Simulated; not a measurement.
# Ba2WNiO6: unfolded bands, part 2 of 3

Wanted: the spectral function A(k,E) of Ba2WNiO6 along the parent's path. Spin–orbit coupling is left out of the bands unless a step names it.

DFT, LDA+U, plane-wave PAW, default files, scalar-relativistic (the session's first sound run).

So far: Starting point; Effective bands.

### Step 2. Effective bands (continued)

Peaks of A(k,E) at the labelled points: for each region the eleven nearest the zero at most, each over 6 % of that point's highest, and the highest may be left out; weight and spread sum the levels within three half widths or 0.3 eV, so near peaks share levels. Peaks of the spectral function, the first 40 of 44 rows:

```csv
point,weight on,E (eV),A (1/eV),weight near the peak,rms spread of levels (eV)
Γ,total,-3.9,3.903,0.583,0
Γ,total,-2.98,24.31,6.87,0.054
Γ,total,-2.9,26.04,6.87,0.054
Γ,total,-2.52,10.95,2.611,0.12
Γ,total,-2.26,7.126,2.611,0.12
Γ,total,-1.44,32.59,5.974,0.021
Γ,total,-0.58,26.49,5.944,0.036
Γ,total,2.6,8.629,2.111,0.043
Γ,total,2.66,8.438,2.111,0.043
Γ,total,3.12,9.06,1.413,0
Γ,total,4.74,24.89,3.997,0.003
X,total,-2.84,4.625,0.893,0.102
X,total,-2.6,3.028,1.234,0.142
X,total,-2.52,3.511,1.861,0.15
X,total,-2.18,19.26,4.426,0.081
X,total,-1.96,4.463,3.93,0.078
X,total,-1.24,9.742,5.125,0.101
X,total,-1.1,14.2,5.125,0.101
X,total,-1,10.71,5.125,0.101
X,total,-0.7,7.578,2.26,0.15
X,total,2.34,3.352,0.746,0.036
X,total,2.38,3.253,0.746,0.036
M,total,-2.6,6.02,1.766,0.117
M,total,-2.52,5.713,2.139,0.153
M,total,-2.26,5.093,2.233,0.201
M,total,-1.96,3.705,1.07,0.116
M,total,-1.24,14.51,4.875,0.104
M,total,-1.16,10.91,4.875,0.104
M,total,-1,7.743,4.875,0.104
M,total,-0.7,6.461,2.74,0.243
M,total,-0.38,10.77,1.994,0.023
M,total,2.34,5.451,1.254,0.036
M,total,2.38,5.478,1.254,0.036
R,total,-5.98,7.089,1.945,0.061
R,total,-4.8,12.13,1.886,0
R,total,-4.42,11.97,1.84,0
R,total,-3.9,15.57,2.417,0
R,total,-2.84,12.81,2.13,0.028
R,total,-2.52,9.087,2.389,0.122
R,total,-2.26,6.879,2.389,0.122
```

Edge weights, by row:

```csv
state (among the solved points),E (eV),k1,k2,k3,weight
valence top,0,0.25,0.25,0.25,0.5
valence top,0,0.75,0.75,0.75,0.5
conduction bottom,2.332,0.5,0,0.5,0.615
conduction bottom,2.332,0,0.5,0,0.385
```

The DOS has structure finer than the step of the table below, so its rows give means over 1 eV, whole bins alone (the curve runs from -26.4 to 5.91 eV). Peaks (eV: height): total -24.8: 24.5, -16.1: 20.6, -10.1: 24.3, -9.8: 20.2; O 2p -4.6: 7.06, -3.5: 7.49, -1.2: 16.9, -0.7: 15.6; Ba 5p -10.1: 22.0, -9.8: 19.0; Ni 3d -6.5: 3.62, -4.9: 11.5, -3.9: 7.00, 3.4: 2.46; W 5d -16.5: 1.87, -4.6: 1.99, -3.5: 3.68, 2.6: 6.68.

* holds the states left over by the projection beside any projected weight of its own, shared among the starred shells. DOS against E, zero at the valence-band maximum; means over each step; 7 of 13 lines; values in states/eV/cell:

```csv
E (eV),total,O 2p,Ba 5p,Ni 3d,W 5d,Ba 6p,O 2s
-25,4.00,0.0495,5.5e-4,0.00106,0.0201,0,0.0118
-24,0,0,0,0,0,0,0
-23,0,0,0,0,0,0,0
-22,0,0,0,0,0,0,0
-21,0,0,0,0,0,0,0
-20,0,0,0,0,0,0,0
-19,0,0,0,0,0,0,0
-18,0,0,0,0,0,0,0
-17,4.66,0.0256,0.0972,0.0190,0.307,0,3.53
-16,7.34,0.0322,0.111,0.0770,0.268,0,6.59
-15,0,0,0,0,0,0,0
-14,0,0,0,0,0,0,0
-13,0,0,0,0,0,0,0
-12,0,0,0,0,0,0,0
-11,0.660,0.0677,0.557,0.00548,0.0225,0,0.00661
-10,11.3,0.546,10.3,0.0344,0.111,0,0.274
-9,0,0,0,0,0,0,0
-8,0,0,0,0,0,0,0
-7,0.423,0.122,0,0.264,0.0234,0.00102,0.00104
-6,2.51,1.05,0,1.05,0.192,0.00838,0.0305
-5,6.45,2.74,0,2.62,0.572,0.0952,0.102
-4,7.73,3.93,0,1.97,1.25,0.233,0.0926
-3,6.58,4.26,0,0.883,0.981,0.197,0.0331
-2,5.48,4.44,0,0.460,0.109,0.0686,0.0908
-1,13.1,11.6,0,0.795,0.0763,0.203,0.0628
0,1.70,1.54,0,0.106,0.00915,0.00737,0.0126
1,0,0,0,0,0,0,0
2,0.354,0.0995,0,0.00409,0.213,3.1e-4,3.7e-4
3,6.41,2.02,0,0.643,3.33,0.00710,0.0503
4,1.23,0.158,0,0.968,0.0373,2.8e-4,0.0454
5,0.294,0.00481,0,3.6e-4,0.00909,3.4e-5,0.00280
```

Sums over each group's atoms; a table of it gives point samples, which can step over narrow peaks. DOS of the group against E, zero at the valence-band maximum; 7 of 10 lines; values in states/eV:

```csv
E (eV),O5: O 2p,Ba2: Ba 5p,Ni4: Ni 3d,W1: W 5d,Ba2: Ba 6p,O5: O 2s,Ba2: Ba 6s
-18,0,0,0,0,0,0,0
-16,0.0531,0.101,0.121,0.0730,0,9.67,0.219
-14,0,0,0,0,0,0,0
-12,0,0,0,0,0,0,0
-10,0.848,15.5,0.0506,0.139,0,0.369,0.0205
-8,0,0,0,0,0,0,0
-6,0.449,0,0.669,0.0671,0.00451,0.0197,8.8e-4
-4,3.56,0,4.13,0.910,0.310,0.0592,0.0692
-2,3.95,0,0.429,0.143,0.0498,0.123,0.142
0,0.505,0,0.0763,0.00329,0.00267,0.00759,4.2e-4
2,0,0,0,0,0,0,0
4,0.126,0,0.621,0.0115,1.2e-4,0.0225,2.1e-4
```

This run's widths, added to any smearing of the DOS itself: Gaussian 0.3 eV, Lorentzian 0.1 eV plus 0.05 an eV of depth. Intensity against binding energy, zero at the valence-band maximum; values in % of the maximum within 13 eV:

```csv
binding energy (eV),21.2 eV,100 eV,1486.7 eV,5414.7 eV,5950 eV
0,10.9,11.5,1.49,0.482,0.462
2,41.5,43.3,7.14,2.75,2.63
4,44.4,63.7,23.1,9.39,8.90
6,10.8,21.4,7.59,3.06,2.96
8,0.782,1.86,3.86,3.48,3.47
10,-,10.0,99.7,99.7,99.7
12,-,1.28,4.43,4.00,3.99
14,-,2.56,3.60,2.18,2.14
16,-,38.4,43.4,19.8,19.0
18,-,6.43,7.86,4.14,4.04
20,-,1.21,1.87,1.42,1.43
22,-,0.697,1.99,2.33,2.42
24,-,1.98,11.4,16.1,16.8
26,-,1.09,6.10,8.59,9.00
```

Maxima picked by a test of local sharpness, so broad peaks and shoulders can be missing; peaks within 0.45 eV of a curve's cut are left out. Valence peaks, by row:

```csv
photon energy (eV),binding energy (eV),height (% of the maximum within 13 eV),main shell,its share (%)
21.2,4.517,46.21,O 2p,71.3
21.2,3.517,67.52,O 2p,63.04
21.2,1.267,100,O 2p,97.6
21.2,0.7673,95.46,O 2p,97.88
100,16.27,43.22,O 2s,95.75
100,10.07,10.09,O 2p,35.86
100,6.317,26.82,Ni 3d,73.82
100,4.867,68.12,Ni 3d,67.93
100,3.867,66.02,Ni 3d,50.71
100,1.267,100,O 2p,86.43
100,0.7673,94.51,O 2p,87.55
1487,24.77,24.43,Ba 5s,97.76
1487,16.27,49.49,O 2s,89.24
1487,10.02,100,Ba 5p,96.37
1487,6.317,9.173,Ni 3d,62.08
1487,4.767,22.24,Ni 3d,52.84
1487,3.567,28.61,W 5d,69.72
1487,1.317,9.705,Ni 3d,37.73
1487,0.7673,8.46,O 2p,38.77
5415,24.77,34.9,Ba 5s,98.87
5415,16.32,22.78,O 2s,80.07
5415,10.02,100,Ba 5p,98.24
5415,4.517,9.42,W 5d,72.59
5415,3.517,15.58,W 5d,88.52
5950,24.77,36.62,Ba 5s,98.93
5950,16.32,21.88,O 2s,79.54
5950,10.02,100,Ba 5p,98.32
5950,4.517,8.986,W 5d,72.43
5950,3.517,14.84,W 5d,88.5
```

Shapes are the site's partial DOS without matrix elements, which overweights lines from ligand s bands. Intensity against emission energy less the core level's binding energy, zero at the valence-band maximum; read off at these points; values in % of the unpolarised maximum:

```csv
emission energy less the core level's binding energy (eV),W L-beta5,Ni L-alpha,O K
-26.00,3.61,0.0976,0.0749
-25.50,3.89,0.107,0.124
-25.00,4.18,0.118,0.208
-24.50,4.48,0.124,0.205
-24.00,4.80,0.125,0.124
-23.50,5.15,0.129,0.0802
-23.00,5.55,0.135,0.0620
-22.50,6.04,0.143,0.0543
-22.00,6.62,0.154,0.0513
-21.50,7.33,0.166,0.0507
-21.00,8.20,0.181,0.0518
-20.50,9.25,0.200,0.0541
-20.00,10.5,0.224,0.0577
-19.50,12.1,0.256,0.0629
-19.00,13.9,0.303,0.0707
-18.50,16.0,0.377,0.0837
-18.00,18.1,0.511,0.111
-17.50,20.2,0.772,0.176
-17.00,21.8,1.18,0.242
-16.50,22.5,1.78,0.280
-16.00,22.4,1.94,0.284
-15.50,21.6,1.26,0.187
-15.00,20.4,0.819,0.148
-14.50,19.2,0.656,0.144
-14.00,18.2,0.610,0.154
-13.50,17.7,0.617,0.173
-13.00,17.5,0.659,0.203
-12.50,17.8,0.731,0.251
-12.00,18.5,0.841,0.336
-11.50,19.6,1.02,0.522
-11.00,21.0,1.34,1.11
-10.50,22.6,1.91,2.91
-10.00,24.5,2.32,4.03
-9.50,26.7,2.28,1.69
-9.00,29.4,2.54,0.858
-8.50,32.9,3.31,0.737
-8.00,37.4,4.80,0.829
-7.50,43.1,8.08,1.14
-7.00,50.2,17.7,2.13
-6.50,58.6,42.1,6.47
-6.00,68.1,41.4,8.27
-5.50,78.2,48.5,15.7
-5.00,87.7,96.4,18.9
-4.89,89.7,99.9,21.9
-4.50,95.4,77.1,33.8
-4.00,99.6,80.6,30.9
-3.79,100.0,73.9,35.6
-3.50,99.1,55.0,43.8
-3.00,93.7,39.4,34.6
-2.50,84.7,30.7,27.2
-2.00,74.1,25.6,40.2
-1.50,63.4,31.4,83.0
-1.29,59.1,31.9,99.3
-1.00,53.6,28.6,86.9
-0.50,45.0,20.1,68.9
0.00,37.8,8.59,11.7
0.50,31.8,3.65,2.87
1.00,26.9,2.29,1.57
```

Shapes are the site's partial DOS without matrix elements, which overweights lines from ligand s bands. Emission peaks, by row:

```csv
line,energy (eV),height (%)
W L-beta5,-3.817,100
Ni L-alpha,-6.317,46.43
Ni L-alpha,-4.917,100
Ni L-alpha,-3.967,80.79
Ni L-alpha,-1.367,32.14
O K,-4.517,34.04
O K,-3.467,43.96
O K,-1.267,100
O K,-0.7173,95.71
```

Broadened DOS, unweighted empty DOS against E, zero at the valence-band maximum; read off at these points:

```csv
E (eV),"broadened DOS, unweighted empty DOS (states/eV/cell)"
-0.94,0
-0.74,0
-0.54,0
-0.24,0
-0.04,0
0.16,0
0.36,0
0.56,0
0.76,0
1.06,0
1.26,0
1.46,1.9e-5
1.66,1.0e-3
1.86,0.0231
2.06,0.260
2.36,2.79
2.56,6.28
2.76,8.21
2.96,7.03
3.16,4.76
3.36,3.30
3.66,2.54
3.86,1.83
4.06,0.841
4.26,0.207
4.46,0.0337
4.66,0.0550
4.96,0.250
5.16,0.433
5.36,0.657
```

Spin density in the ac plane of the conventional cell at fractional y = 0.000, with atoms of W and Ni and O within 0.2 Å of it.

Ten even steps from '_' (0.0 e/Å³) to '@' (5.3 e/Å³), each cell a mean:
```
____________________..**--____________________
______________________..______________________
______________________________________________
______________________________________________
______________________________________________
______________________________________________
______________________________________________
______________________________________________
______________________________________________
..____________________________________________
**..________________________________________--
@@--______________________________________..**
--__________________________________________..
______________________________________________
______________________________________________
______________________________________________
______________________________________________
______________________________________________
______________________________________________
______________________________________________
______________________________________________
______________________--..____________________
____________________--@@**..__________________
```
Columns run along a (8.1 Å), rows up along c (8.1 Å), edges of the conventional cell, whose origin can differ from the input's. Atoms in or near the plane, at fractional coordinates: W at (0.00, 0.00), W at (0.50, 0.50), Ni at (0.50, 0.00), Ni at (0.00, 0.50), O at (0.50, 0.25), O at (0.00, 0.75), O at (0.00, 0.25), O at (0.50, 0.75), O at (0.75, 0.00), O at (0.25, 0.50), O at (0.25, 0.00), O at (0.75, 0.50).

Electrostatic potential energy in the ac plane of the conventional cell at fractional y = 0.000, with atoms of W and Ni and O within 0.2 Å of it. With pseudopotentials it is smooth inside the atoms' cores, unlike the true potential.

Ten even steps from '_' (-55 eV) to '@' (16 eV), each cell a mean:
```
__..==%%++::--**@@**..____==%%%%==::==##**::__
::--##%%%%**##@@@@%%++--==##@@@@%%**##@@%%++::
**##%%@@@@@@@@@@@@@@%%%%%%@@@@@@@@@@@@@@@@%%**
**%%@@@@@@@@@@@@@@@@@@%%%%@@@@@@@@@@@@@@@@@@##
--++@@@@@@@@@@@@@@@@**--==%%@@@@@@@@@@@@@@##==
..==@@@@@@@@@@@@@@%%==..::**@@@@@@@@@@@@@@**::
--**@@@@@@@@@@@@@@@@++--==##@@@@@@@@@@@@@@%%==
##@@@@@@@@@@@@@@@@@@%%**##@@@@@@@@@@@@@@@@@@%%
%%%%@@@@@@@@@@@@@@%%##**##%%@@@@@@@@@@@@@@@@%%
--++%%@@@@####%%%%##--::::++%%@@##**%%@@@@##==
__::**@@**----++%%==______::####==::==%%%%==__
__..**%%++::..==##==______::****--..--%%%%--__
..--##@@##====##%%++::____--##%%++==**@@%%++..
**##@@@@@@@@@@@@@@%%++====##%%@@@@%%@@@@@@%%**
%%@@@@@@@@@@@@@@@@@@%%##%%%%@@@@@@@@@@@@@@@@@@
++%%@@@@@@@@@@@@@@@@##==++%%@@@@@@@@@@@@@@@@**
::++@@@@@@@@@@@@@@@@==..--##@@@@@@@@@@@@@@##--
..==@@@@@@@@@@@@@@@@==::--##@@@@@@@@@@@@@@**::
==##@@@@@@@@@@@@@@@@##++**@@@@@@@@@@@@@@@@%%++
##%%@@@@@@@@@@@@@@@@@@%%@@@@@@@@@@@@@@@@@@%%%%
==++%%@@@@@@@@@@@@@@##****%%@@@@@@@@@@@@%%##==
__::++%%##==++%%@@##--..::++%%@@**==++%%##--..
____==##==..::++%%**..____--%%##--..--****::__
```
Columns run along a (8.1 Å; values clipped at the 3rd and 97th percentile), rows up along c (8.1 Å), edges of the conventional cell, whose origin can differ from the input's. Atoms in or near the plane, at fractional coordinates: W at (0.00, 0.00), W at (0.50, 0.50), Ni at (0.50, 0.00), Ni at (0.00, 0.50), O at (0.50, 0.25), O at (0.00, 0.75), O at (0.00, 0.25), O at (0.50, 0.75), O at (0.75, 0.00), O at (0.25, 0.50), O at (0.25, 0.00), O at (0.75, 0.50).

ELF in the ac plane of the conventional cell at fractional y = 0.000, with atoms of W and Ni and O within 0.2 Å of it. It is the smooth field of the valence electrons, not physical close to the nuclei.

Ten even steps from '0' (0.01) to '9' (0.80), each cell a mean:
```
48559789414652289788376
76248998312221169996247
43224764111221125763123
87511110147875201111368
79830000389899510001698
59940000499579710001797
89830000389789610001599
87410111157886311110268
21114664223432136752112
22138998426774269995112
64149879558567388797225
74159669557257487588226
43149999547786379997124
11126897324552258984111
54202442135554213431134
99620000279998410000489
79830000499679610001698
69940000489689610001797
99720000269998400001489
55312432024543113431245
54237986211111148985225
77459999413442179997368
27559679514762288578474
```
Columns run along a (8.1 Å), rows up along c (8.1 Å), edges of the conventional cell, whose origin can differ from the input's. Atoms in or near the plane, at fractional coordinates: W at (0.00, 0.00), W at (0.50, 0.50), Ni at (0.50, 0.00), Ni at (0.00, 0.50), O at (0.50, 0.25), O at (0.00, 0.75), O at (0.00, 0.25), O at (0.50, 0.75), O at (0.75, 0.00), O at (0.25, 0.50), O at (0.25, 0.00), O at (0.75, 0.50).

The spectra weight each projected shell by its atomic cross section (Dirac–Hartree–Slater) and angular factor, for linear light with the analyser at 0° from the polarisation. Broadening, on top of any smearing of the DOS itself: a Gaussian of 0.3 eV and a Lorentzian of 0.1 eV plus 0.05 times the binding energy (full widths), Fermi edge at 300 K. Curves are cut 10 eV under the photon energy, above any shell that the free atom's threshold puts out of reach, or at the lower edge of the window: 8.9 eV at 21.2 eV, 26.4 eV at 100 eV, 26.4 eV at 1486.7 eV, 26.4 eV at 5414.7 eV and 26.4 eV at 5950 eV. A star in tables and legends marks shells that hold the states left over by the projection (1.1 % of the filled ones), a stand-in for orbitals that the files don't project on. Dipole terms alone, which is rough above 3 keV; no background, satellites or final-state effects.

How the area divides among the shells (%):

```csv
shell,21.2 eV,100 eV,1486.7 eV,5414.7 eV,5950 eV
W 5d,13.3,1.9,11.6,10.2,9.7
Ba 5s,0.0,1.5,13.3,24.9,26.2
Ba 5p,0.0,1.1,35.7,47.2,47.2
Ni 3d,2.2,25.9,9.4,1.0,0.8
O 2s,0.0,19.4,26.2,14.1,13.5
O 2p,84.1,50.0,2.5,0.3,0.2
```

States with weight above 0.08 nearest the zero at Γ of the zone, within the window kept, -6.6 to 6.9 eV (levels that the program groups as degenerate share a row):

```csv
E (eV),"weight, total",spin
-2.90,2.93,down
-2.84,1.02,up
-2.51,1.62,down
-2.26,0.99,up
-1.46,2.99,up
-1.42,2.99,down
-0.60,2.96,up
-0.53,2.96,down
2.59,1.09,up
2.68,1.02,down
```

States with weight above 0.08 nearest the zero at R of the zone, within the window kept, -6.6 to 6.9 eV (levels that the program groups as degenerate share a row):

```csv
E (eV),"weight, total",spin
-4.41,1.84,down
-3.89,2.42,down
-2.84,1.98,up
-2.51,1.38,down
-2.26,1.01,up
-0.35,2.99,up
-0.30,2.99,down
2.59,1.91,up
2.68,1.98,down
3.12,0.59,down
```

At this level the gap is 2.33 eV on the path.

Measured cost: 46 s on 4 threads of Intel Xeon Platinum 8488C (Sapphire Rapids), shared host (SCF, states at listed k-points, bands and DOS, LDA+U, spin-polarised, Ba2NiWO6, 10 atoms, k-mesh 6×6×6, cutoff 420 eV, dense mesh 8×8×8).

(Part 2 of 3 ends here.)

[Logs are printed without paths, hosts, clocks, repeated set-up lines and the standing remarks that a program may print on its own settings, such as how far it seeks lower states.]

[Hosts, paths, dates, database ids (printed as entryN), source tags and the programs' standing remarks are cut or masked in the printed files.]

[Maps of the electrostatic potential energy from the program leave out the sawtooth potential of an applied field or a dipole correction, so their vacuum need not be flat; work functions include it.]
